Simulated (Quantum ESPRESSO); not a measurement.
# Si: vibrational entropy S against temperature, fitted and tested on a withheld row

The database entry behind the starting cell differs from later determinations by our own check (about 0.1 % short), so it need not match the best structure at ambient conditions.

System: Si, 2 Si in the cell, space group Fd-3m. Cell as run: a = 3.819, b = 3.819, c = 3.819 Å, angles 60.0, 60.0, 60.0°, 2 atoms. From the study “Si (Fd-3m): interpolated phonons against the q mesh”.

Method: DFT LDA, scalar-relativistic, plane waves, GBRV ultrasoft pseudopotentials (Quantum ESPRESSO 7.5). Settings shared by all rows: cutoff 40 Ry, 8×8×8 k-mesh, fixed occupations, 4×4×4 q-mesh, acoustic sum rule “simple”, DOS mesh 14×14×14. The two densest meshes still part, so the bands between solved points are not converged. Each mesh is exact only on its own points: even meshes hold the zone-boundary points at one half, odd ones interpolate them. These are harmonic frequencies at zero temperature: anharmonic shifts and linewidths and thermal expansion are left out.

Harmonic thermodynamic functions per atom, summed over the density of states scaled to three modes an atom; melting is ignored.

Results; the value marked ? is withheld:

```
temperature (K)  vibrational entropy S (J/mol-atom/K)
              0                                  0.00
             50                                  0.90
            100                                  4.29
            200                                 12.33
            300                                 19.61
            400                                 25.63
            500                                 30.62
            600                                 34.85
            700                                     ?
            800                                 41.70
            900                                 44.55
           1000                                 47.11
```

**Question.** Choose a law, fit it, and give the withheld vibrational entropy S (temperature = 700 K).

**Law.** At high temperature the harmonic entropy is S = 3R [ln(T/θ₀) + 1] + b/T², with kθ₀ the geometric mean of ħω, so S − 3R ln T is a straight line in 1/T² (3R = 24.943 J/(mol K), T in K). Only rows from 300 K up are used. In symbols, S − 3R ln T = c0 + c1 (10⁴/T²), with vibrational entropy S in J/mol-atom/K.

**Fit.** Least squares on 7 rows: the means are 0.0399084 for 10⁴/T² and -124.42 for S − 3R ln T; the sums about the means are Sxx = 0.00797109 and Sxy = 0.199865. So c1 = Sxy/Sxx = 25.0738 and c0 = -124.42 − c1 × 0.0399084 = -125.42.

```
temperature (K)    10⁴/T²  S − 3R ln T  computed     fit  computed − fit
            300   0.11111    -122.6617     19.61  19.638          -0.028
            400    0.0625    -123.8175     25.63  25.595           0.035
            500      0.04    -124.3935     30.62  30.596           0.024
            600  0.027778    -124.7112     34.85  34.838           0.012
            800  0.015625    -125.0369     41.70  41.709          -0.009
            900  0.012346    -125.1249     44.55  44.564          -0.014
           1000      0.01    -125.1929     47.11  47.134          -0.024
```

The intercept is 3R (1 − ln θ₀), so θ₀ = exp(1 − c0/3R) = 415 K, or 288 cm⁻¹.

**Prediction.** At temperature = 700 K, 10⁴/T² = 0.020408, the fit gives S − 3R ln T = -124.9083, so the law predicts 38.498 J/mol-atom/K. The computed value is 38.50 J/mol-atom/K, within one unit of its last digit of the prediction. The row lies between fitted rows, so this is an interpolation.

Wall times in the study that this comes from, which may hold more runs than are used here (LDA, Si, 2 atoms, k-mesh 8×8×8, cutoff 40 Ry), on shared hosts:

| program | run | q-mesh | hardware | wall time |
| --- | --- | --- | --- | --- |
| Quantum ESPRESSO's pw.x | SCF | – | 2 MPI ranks of Intel Xeon Platinum 8375C at 2.90GHz (Ice Lake) | 3.2 s |
| Quantum ESPRESSO's ph.x | phonons by linear response | 4×4×4 | 2 MPI ranks of Intel Xeon Platinum 8375C at 2.90GHz (Ice Lake) | 8.5 min |
| Quantum ESPRESSO's matdyn.x | phonon density of states | 4×4×4 | 1 thread of Intel Xeon Platinum 8375C at 2.90GHz (Ice Lake) | 4 s |

Each time is that of one step. Some steps read the files of earlier runs, which need not all be listed here.

[Host names and launcher messages were left out of these logs when they were recorded.]

[Logs are printed without paths, hosts, clocks, repeated set-up lines and the standing remarks that a program may print on its own settings, such as how far it seeks lower states.]

[Hosts, paths, dates, database ids (printed as entryN), source tags and the programs' standing remarks are cut or masked in the printed files.]
